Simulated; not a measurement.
**Cost against accuracy in the optics of SnSe2**

Aim: to see which settings the spectrum of SnSe2 depends on, and what each costs.

Calculated with an electronic-structure code; DFT, PBE, plane-wave PAW, default files, scalar-relativistic, independent-particle optical response without local fields.

Report form: the programs' logs are mostly left out.

## (1) Starting point

Symmetry: P-3m1, No. 164, trigonal system. Conventional cell: a = 3.811 Å, b = 3.811 Å, c = 6.136 Å, α = 90.00°, β = 90.00°, γ = 120.00°. Nearest to Sn lie 6 Se at 2.68 Å. Nearest to Se lie 3 Sn at 2.68 Å. Farther neighbours and most contacts between anions are not listed.

## (2) Spectrum

The spectrum is a sum over vertical transitions between filled and empty bands at the fixed density, so many empty bands are needed.

Contents of input.yaml:

```yaml
crystal:
  lattice:
    - [3.811, 0.0, 0.0]
    - [-1.9055, 3.3004228138, 0.0]
    - [0.0, 0.0, 6.136]
  atoms:
    - { symbol: Sn, position: [0.0, 0.0, 0.0] }
    - { symbol: Se, position: [0.6666666667, 0.3333333333, 0.751] }
    - { symbol: Se, position: [0.3333333333, 0.6666666667, 0.249] }
kpoints:
  mp_grid: { grid: [7, 7, 4] }
scf:
  occupations: { method: fixed }
hamiltonian:
  xc: pbe
  pseudopotentials: { kind: paw }
output:
  optics:
    e_range: [0, 14]
    de: 0.05
    sigma: 0.1
    nscf_kmesh: { grid: [9, 9, 4] }
    bands: { spectra_wanted_up_to: 14 }
```

Command:

```console
$ dft run input.yaml --threads 4 --pin off --max-ram 8192MiB --backend cpu --events-out ev --progress --plain --runs-dir out
```

The job ended after 1.7 min (4 threads of AMD EPYC (Zen 3), shared host; peak memory 1 GiB).

This step gave:

```
electronic dielectric constant ε∞, mean over x, y and z (by symmetry where fewer were run)                                                          : 11.51
absorption onset, first axis (α over 10⁴ cm⁻¹, or the direct gap if that lies higher)                                                               : 1.275 eV
main peak of Im epsilon, first axis                                                                                                                 : 3.867 eV
photocurrent from vertical transitions in a film 500 nm thick on a perfect mirror (two passes), AM1.5G, no front reflection, all carriers collected : 37.62 mA/cm²
least direct gap on the mesh                                                                                                                        : 1.104 eV
bands summed                                                                                                                                        : 48
spectra valid up to                                                                                                                                 : 21.34 eV
program's estimate of the k-sum error in Im epsilon                                                                                                 : 0.09 %
electrons in the f-sum                                                                                                                              : 18.99
```

Im ε against photon energy; read off at these points:

```csv
photon energy (eV),E ∥ x or y,E ∥ z
0.750,0,0
1.000,7.0e-5,0.0299
1.250,0.374,1.01
1.500,2.37,6.12
1.750,3.83,10.2
2.000,5.27,9.95
2.250,6.43,8.79
2.450,7.32,7.21
2.500,7.20,6.52
2.750,6.08,4.23
3.000,5.96,3.90
3.250,13.2,3.91
3.500,16.8,3.15
3.750,17.6,3.84
3.850,19.1,4.51
4.000,17.6,5.22
4.250,16.5,6.58
4.500,14.8,9.39
4.750,16.1,12.2
5.000,17.4,17.1
5.150,15.1,17.9
5.250,13.0,16.8
5.500,9.95,14.2
5.750,11.2,18.1
6.000,8.51,13.4
6.250,6.00,9.89
6.500,5.47,8.29
6.750,5.49,6.79
7.000,3.99,4.54
7.250,3.13,3.76
7.500,2.59,3.29
7.750,2.64,3.02
8.000,3.58,4.23
8.250,4.36,5.13
8.450,5.70,6.05
8.500,5.63,5.93
8.750,4.05,5.14
9.000,3.42,4.60
9.250,3.09,3.96
9.500,2.73,3.52
9.750,2.39,3.45
10.000,2.08,2.60
10.250,1.86,2.30
10.500,1.74,1.65
10.750,1.66,1.56
11.000,1.57,1.45
11.250,1.40,1.40
11.500,1.29,1.40
11.750,1.13,1.28
12.000,1.04,1.28
12.250,0.962,1.11
12.500,0.986,0.967
12.750,0.944,0.835
13.000,0.923,0.763
13.250,0.949,0.713
13.500,0.898,0.727
13.750,0.867,0.686
14.000,0.816,0.598
```

## (3) Scissors of 0.4 eV

The gap is opened by hand; the transitions move up and the static response falls.

input.yaml: that of step 2 with these lines changed.

```diff
@@ -21,2 +21,3 @@
     sigma: 0.1
+    scissors: 0.4
     nscf_kmesh: { grid: [9, 9, 4] }
```

Run time: 1.7 min. Hardware: 4 threads; peak memory 1 GiB.

Numbers from this step:

| Item | Value |
| --- | --- |
| electronic dielectric constant ε∞, mean over x, y and z (by symmetry where fewer were run) | 10.46 |
| absorption onset, first axis (α over 10⁴ cm⁻¹, or the direct gap if that lies higher) | 1.658 eV |
| main peak of Im epsilon, first axis | 4.267 eV |
| photocurrent from vertical transitions in a film 500 nm thick on a perfect mirror (two passes), AM1.5G, no front reflection, all carriers collected | 24.33 mA/cm² |
| least direct gap on the mesh | 1.504 eV |
| bands summed | 47 |
| spectra valid up to | 20.91 eV |
| electrons in the f-sum | 18.76 |

The runs together, line E ∥ x or y. The Im ε, E ∥ x or y by photon energy; read off at these points:

```csv
photon energy (eV),base run,scissors of 0.4 eV
1.000,7.0e-5,0
1.250,0.374,0
1.500,2.37,0.00449
1.750,3.83,1.34
2.000,5.27,2.86
2.250,6.43,4.45
2.450,7.32,5.56
2.500,7.20,5.83
2.750,6.08,7.06
3.000,5.96,6.85
3.250,13.2,5.33
3.500,16.8,7.43
3.750,17.6,16.8
3.850,19.1,17.2
4.000,17.6,16.0
4.250,16.5,19.1
4.500,14.8,16.5
4.750,16.1,15.8
5.000,17.4,14.9
5.250,13.0,16.5
5.500,9.95,16.2
5.750,11.2,11.6
6.000,8.51,10.4
6.250,6.00,10.6
6.500,5.47,7.23
6.750,5.49,5.56
7.000,3.99,5.61
7.250,3.13,4.91
7.500,2.59,3.61
7.750,2.64,2.82
8.000,3.58,2.58
8.250,4.36,2.92
8.450,5.70,3.68
8.500,5.63,3.75
8.750,4.05,5.20
9.000,3.42,5.01
9.250,3.09,3.65
9.500,2.73,3.43
9.750,2.39,2.94
10.000,2.08,2.59
10.250,1.86,2.27
10.500,1.74,1.97
10.750,1.66,1.78
11.000,1.57,1.74
11.250,1.40,1.59
11.500,1.29,1.54
11.750,1.13,1.34
12.000,1.04,1.24
12.250,0.962,1.09
12.500,0.986,0.994
12.750,0.944,0.979
13.000,0.923,0.972
13.250,0.949,0.926
13.500,0.898,0.937
13.750,0.867,0.944
14.000,0.816,0.881
```

ε∞ goes from 11.5 to 10.5, the least direct gap goes from 1.10 to 1.50 eV, the onset goes from 1.27 to 1.66 eV and the main peak goes from 3.87 to 4.27 eV, at about the same cost.

## (4) Scissors of 0.8 eV

input.yaml: that of step 3 with these lines changed.

```diff
@@ -21,3 +21,3 @@
     sigma: 0.1
-    scissors: 0.4
+    scissors: 0.8
     nscf_kmesh: { grid: [9, 9, 4] }
```

The job ended after 99 s (4 threads; peak memory 1 GiB; 6.4 min of CPU time).

Read-outs, printed or worked out from the files:

```
electronic dielectric constant ε∞, mean over x, y and z (by symmetry where fewer were run)                                                          : 9.630
absorption onset, first axis (α over 10⁴ cm⁻¹, or the direct gap if that lies higher)                                                               : 2.047 eV
main peak of Im epsilon, first axis                                                                                                                 : 4.667 eV
photocurrent from vertical transitions in a film 500 nm thick on a perfect mirror (two passes), AM1.5G, no front reflection, all carriers collected : 14.02 mA/cm²
least direct gap on the mesh                                                                                                                        : 1.904 eV
bands summed                                                                                                                                        : 46
spectra valid up to                                                                                                                                 : 20.93 eV
electrons in the f-sum                                                                                                                              : 18.54
```

The Im ε, E ∥ x or y has structure finer than the step of the table below, so its rows give means over 0.5 eV, whole bins alone (the curve runs from 0 to 14 eV). Peaks (eV: height): base run 3.85: 19.1, 5.00: 17.4, 8.45: 5.70; scissors of 0.8 eV 4.65: 19.1, 5.80: 17.4, 9.25: 5.70.

The runs together, line E ∥ x or y. The Im ε, E ∥ x or y by photon energy; means over each step:

```csv
photon energy (eV),base run,scissors of 0.8 eV
0.5,0,0
1.0,0.0342,0
1.5,2.27,0
2.0,5.24,0.555
2.5,6.88,3.52
3.0,7.09,6.26
3.5,16.4,6.29
4.0,17.6,11.4
4.5,15.5,17.4
5.0,16.1,16.5
5.5,11.0,15.8
6.0,8.60,14.1
6.5,5.58,10.5
7.0,4.14,6.67
7.5,2.69,5.29
8.0,3.46,3.32
8.5,5.04,2.74
9.0,3.48,4.33
9.5,2.73,4.46
10.0,2.10,3.19
10.5,1.75,2.46
11.0,1.55,1.91
11.5,1.28,1.67
12.0,1.04,1.45
12.5,0.973,1.18
13.0,0.932,0.991
13.5,0.906,0.953
```

ε∞ goes from 11.5 to 9.63, the least direct gap goes from 1.10 to 1.90 eV, the onset goes from 1.27 to 2.05 eV and the main peak goes from 3.87 to 4.67 eV, at about the same cost.

## (5) Scissors of 1.2 eV

input.yaml: that of step 4 with these lines changed.

```diff
@@ -21,3 +21,3 @@
     sigma: 0.1
-    scissors: 0.8
+    scissors: 1.2
     nscf_kmesh: { grid: [9, 9, 4] }
```

Elapsed: 1.7 min, on 4 threads; peak memory 1 GiB; 6.5 min of CPU time.

This step gave:

- electronic dielectric constant ε∞, mean over x, y and z (by symmetry where fewer were run): 8.957
- absorption onset, first axis (α over 10⁴ cm⁻¹, or the direct gap if that lies higher): 2.434 eV
- main peak of Im epsilon, first axis: 5.067 eV
- photocurrent from vertical transitions in a film 500 nm thick on a perfect mirror (two passes), AM1.5G, no front reflection, all carriers collected: 7.288 mA/cm²
- least direct gap on the mesh: 2.304 eV
- spectra valid up to: 21.33 eV

The Im ε, E ∥ x or y has structure finer than the step of the table below, so its rows give means over 0.5 eV, whole bins alone (the curve runs from 0 to 14 eV). Peaks (eV: height): base run 3.85: 19.1, 5.00: 17.4, 8.45: 5.70; scissors of 1.2 eV 5.05: 19.1, 6.20: 17.4, 9.65: 5.70.

The runs together, line E ∥ x or y. The Im ε, E ∥ x or y by photon energy; means over each step:

```csv
photon energy (eV),base run,scissors of 1.2 eV
0.5,0,0
1.0,0.0342,0
1.5,2.27,0
2.0,5.24,3.7e-5
2.5,6.88,1.03
3.0,7.09,4.10
3.5,16.4,6.64
4.0,17.6,6.05
4.5,15.5,13.5
5.0,16.1,17.5
5.5,11.0,15.9
6.0,8.60,16.3
6.5,5.58,12.7
7.0,4.14,10.2
7.5,2.69,6.06
8.0,3.46,5.00
8.5,5.04,3.04
9.0,3.48,2.93
9.5,2.73,4.74
10.0,2.10,4.03
10.5,1.75,3.05
11.0,1.55,2.33
11.5,1.28,1.84
12.0,1.04,1.64
12.5,0.973,1.39
13.0,0.932,1.13
13.5,0.906,0.981
```

ε∞ goes from 11.5 to 8.96, the least direct gap goes from 1.10 to 2.30 eV, the onset goes from 1.27 to 2.43 eV and the main peak goes from 3.87 to 5.07 eV, at about the same cost.

## (6) Scissors of 1.6 eV

A scissors shift moves all empty bands up rigidly, as a cheap stand-in for the quasiparticle correction.

input.yaml: that of step 5 with these lines changed.

```diff
@@ -21,3 +21,3 @@
     sigma: 0.1
-    scissors: 1.2
+    scissors: 1.6
     nscf_kmesh: { grid: [9, 9, 4] }
```

Run time: 100 s. Hardware: 4 threads; peak memory 1 GiB; 6.4 min of CPU time.

This step gave:

* electronic dielectric constant ε∞, mean over x, y and z (by symmetry where fewer were run): 8.394
* absorption onset, first axis (α over 10⁴ cm⁻¹, or the direct gap if that lies higher): 2.826 eV
* main peak of Im epsilon, first axis: 5.467 eV
* photocurrent from vertical transitions in a film 500 nm thick on a perfect mirror (two passes), AM1.5G, no front reflection, all carriers collected: 3.056 mA/cm²
* least direct gap on the mesh: 2.704 eV
* bands summed: 45
* spectra valid up to: 21.06 eV
* electrons in the f-sum: 18.32

The runs together, line E ∥ x or y. Table of Im ε, E ∥ x or y by photon energy; read off at these points:

```csv
photon energy (eV),base run,scissors of 1.6 eV
1.000,7.0e-5,0
1.250,0.374,0
1.500,2.37,0
1.750,3.83,0
2.000,5.27,0
2.250,6.43,0
2.450,7.32,0
2.500,7.20,0
2.750,6.08,0.0278
3.000,5.96,1.80
3.250,13.2,3.17
3.500,16.8,4.73
3.750,17.6,6.05
3.850,19.1,6.43
4.000,17.6,7.29
4.250,16.5,6.66
4.500,14.8,5.27
4.750,16.1,8.76
5.000,17.4,17.4
5.250,13.0,16.1
5.450,10.4,19.1
5.500,9.95,19.0
5.750,11.2,16.4
6.000,8.51,15.4
6.250,6.00,15.4
6.500,5.47,16.9
6.750,5.49,15.1
7.000,3.99,11.0
7.250,3.13,10.9
7.500,2.59,9.93
7.750,2.64,6.72
8.000,3.58,5.43
8.250,4.36,5.62
8.450,5.70,4.91
8.500,5.63,4.57
8.750,4.05,3.46
9.000,3.42,2.70
9.250,3.09,2.58
9.500,2.73,3.16
9.750,2.39,3.85
10.000,2.08,5.54
10.250,1.86,4.65
10.500,1.74,3.52
10.750,1.66,3.34
11.000,1.57,2.88
11.250,1.40,2.52
11.500,1.29,2.21
11.750,1.13,1.94
12.000,1.04,1.75
12.250,0.962,1.73
12.500,0.986,1.57
12.750,0.944,1.50
13.000,0.923,1.32
13.250,0.949,1.20
13.500,0.898,1.08
13.750,0.867,0.976
14.000,0.816,0.989
```

ε∞ goes from 11.5 to 8.39, the least direct gap goes from 1.10 to 2.70 eV, the onset goes from 1.27 to 2.83 eV and the main peak goes from 3.87 to 5.47 eV, at about the same cost.

## (7) Scissors of 2 eV

input.yaml: that of step 6 with these lines changed.

```diff
@@ -21,3 +21,3 @@
     sigma: 0.1
-    scissors: 1.6
+    scissors: 2.0
     nscf_kmesh: { grid: [9, 9, 4] }
```

Elapsed: 99 s, on 4 threads; peak memory 1 GiB.

This step gave:

* electronic dielectric constant ε∞, mean over x, y and z (by symmetry where fewer were run): 7.915
* absorption onset, first axis (α over 10⁴ cm⁻¹, or the direct gap if that lies higher): 3.219 eV
* main peak of Im epsilon, first axis: 5.867 eV
* photocurrent from vertical transitions in a film 500 nm thick on a perfect mirror (two passes), AM1.5G, no front reflection, all carriers collected: 1.058 mA/cm²
* least direct gap on the mesh: 3.104 eV
* bands summed: 44
* spectra valid up to: 20.79 eV
* electrons in the f-sum: 18.12

The runs together, line E ∥ x or y. Table of Im ε, E ∥ x or y by photon energy; read off at these points:

```csv
photon energy (eV),base run,scissors of 2 eV
1.000,7.0e-5,0
1.250,0.374,0
1.500,2.37,0
1.750,3.83,0
2.000,5.27,0
2.250,6.43,0
2.450,7.32,0
2.500,7.20,0
2.750,6.08,0
3.000,5.96,7.0e-5
3.250,13.2,0.373
3.500,16.8,2.36
3.750,17.6,3.83
3.850,19.1,4.45
4.000,17.6,5.27
4.250,16.5,6.43
4.500,14.8,7.20
4.750,16.1,6.08
5.000,17.4,5.96
5.250,13.0,13.2
5.500,9.95,16.8
5.750,11.2,17.6
5.850,10.6,19.1
6.000,8.51,17.6
6.250,6.00,16.5
6.500,5.47,14.8
6.750,5.49,16.1
7.000,3.99,17.4
7.250,3.13,13.0
7.500,2.59,9.95
7.750,2.64,11.2
8.000,3.58,8.51
8.250,4.36,6.00
8.450,5.70,5.41
8.500,5.63,5.47
8.750,4.05,5.49
9.000,3.42,3.99
9.250,3.09,3.13
9.500,2.73,2.59
9.750,2.39,2.64
10.000,2.08,3.58
10.250,1.86,4.36
10.500,1.74,5.63
10.750,1.66,4.05
11.000,1.57,3.42
11.250,1.40,3.09
11.500,1.29,2.73
11.750,1.13,2.39
12.000,1.04,2.08
12.250,0.962,1.86
12.500,0.986,1.74
12.750,0.944,1.66
13.000,0.923,1.57
13.250,0.949,1.40
13.500,0.898,1.29
13.750,0.867,1.13
14.000,0.816,1.04
```

ε∞ goes from 11.5 to 7.92, the least direct gap goes from 1.10 to 3.10 eV, the onset goes from 1.27 to 3.22 eV and the main peak goes from 3.87 to 5.87 eV, at about the same cost.

## (8) Runs side by side

Times are for 4 threads of AMD EPYC (Zen 3), shared host. The runs compared:

```csv
no.,run,least direct gap on the mesh (eV),"absorption onset, first axis (α over 10⁴ cm⁻¹, or the direct gap if that lies higher) (eV)","electronic dielectric constant ε∞, mean over x, y and z (by symmetry where fewer were run)","main peak of Im epsilon, first axis (eV)",time,memory (GiB)
1,spectrum,1.104,1.275,11.51,3.867,1.7 min,1.0
2,scissors of 0.4 eV,1.504,1.658,10.46,4.267,1.7 min,1.0
3,scissors of 0.8 eV,1.904,2.047,9.630,4.667,99 s,1.0
4,scissors of 1.2 eV,2.304,2.434,8.957,5.067,1.7 min,1.0
5,scissors of 1.6 eV,2.704,2.826,8.394,5.467,100 s,1.0
6,scissors of 2 eV,3.104,3.219,7.915,5.867,99 s,1.0
```

## (9) What came out

```
electronic dielectric constant ε∞, mean over x, y and z (by symmetry where fewer were run) (independent particles)                                  : 11.5
absorption onset, first axis (α over 10⁴ cm⁻¹, or the direct gap if that lies higher)                                                               : 1.27 eV
main peak of Im epsilon, first axis                                                                                                                 : 3.87 eV
photocurrent from vertical transitions in a film 500 nm thick on a perfect mirror (two passes), AM1.5G, no front reflection, all carriers collected : 37.6 mA/cm²
```

**Reading.** ε∞ moves most in “scissors of 2 eV” (-31 %), “scissors of 1.6 eV” (-27 %) and “scissors of 1.2 eV” (-22 %). The absorption coefficient passes 10⁴ cm⁻¹ at 1.27 eV, in the infrared, so it absorbs across the visible. Across the runs of step 8 the least direct gap on the mesh runs from 1.10 eV (spectrum) to 3.10 eV (scissors of 2 eV). Excitons and phonon-assisted transitions are missing, and so are local fields; PBE gaps are as a rule too small, which pulls the onset down and ε∞ up. In the base run ε includes the program's bounded estimate of what the bands above those summed add. Spin-orbit coupling is left out although heavy atoms are present.

[Logs are printed without paths, hosts, clocks, repeated set-up lines and the standing remarks that a program may print on its own settings, such as how far it seeks lower states.]

[Hosts, paths, dates, database ids (printed as entryN), source tags and the programs' standing remarks are cut or masked in the printed files.]
